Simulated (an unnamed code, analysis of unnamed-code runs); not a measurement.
**BaH2 (Pnma), nudged elastic band: V_H hop (3.0 Å) (q = +1)**

The cell holds 47 atoms: 16 Ba and 31 H. Its edges and angles: a = 10.845 Å, b = 10.845 Å, c = 10.845 Å, α = 105.9°, β = 135.9°, γ = 90.4°. It derives from BaH2 (space group Pnma). Nearest the centre at fractional (0.348, 0.378, 0.530): H36 at 1.22 Å, Ba2 at 2.36 Å, Ba9 at 2.47 Å, H32 at 2.59 Å, H29 at 2.79 Å, Ba13 at 2.85 Å, H21 at 3.03 Å, H38 at 3.26 Å. The cell carries charge +1.

* method: plane-wave PAW DFT, LDA; relaxation of all atoms of a defect supercell at fixed charge in a uniform background (and 4 further levels or steps)
* program: the unnamed code and analysis of the unnamed code runs 0.2.0
* settings of one run: cutoff 420 eV, 1×1×1 k-mesh, hop length ideal 3.01224 Å
* cost: 9 runs, 9 min in all on 4 threads of Arm Neoverse V1, shared host (the runs of this entry)
* notes: The cell carries charge +1 in a uniform background. One k-point samples the zone, so gaps and level spacings can miss the band edges. Keep in mind: one k-point off the zone centre stands for the whole zone; periodic copies of the defect are only 8.1 Å apart; spin–orbit coupling, which can matter with heavy atoms, is left out.
* barrier forward: 0.18 eV
* barrier backward: 0.25 eV
* end less start: -0.07 eV
* hop length: 2.52 Å
* band iterations, as the log counts them: 7
* barrier from single points, LDA, denser k-mesh: 0.20 eV
* saddle search from image 2: 0.18 eV

The top of the band lies 0.18 eV above the start and 0.25 eV above the end. On the mesh of more k-points the top lies 0.20 eV above the start and 0.23 eV above the end, so the band's own sampling is not converged.

[Hosts, paths, dates, database ids (printed as entryN), source tags and the programs' standing remarks are cut or masked in the printed files.]
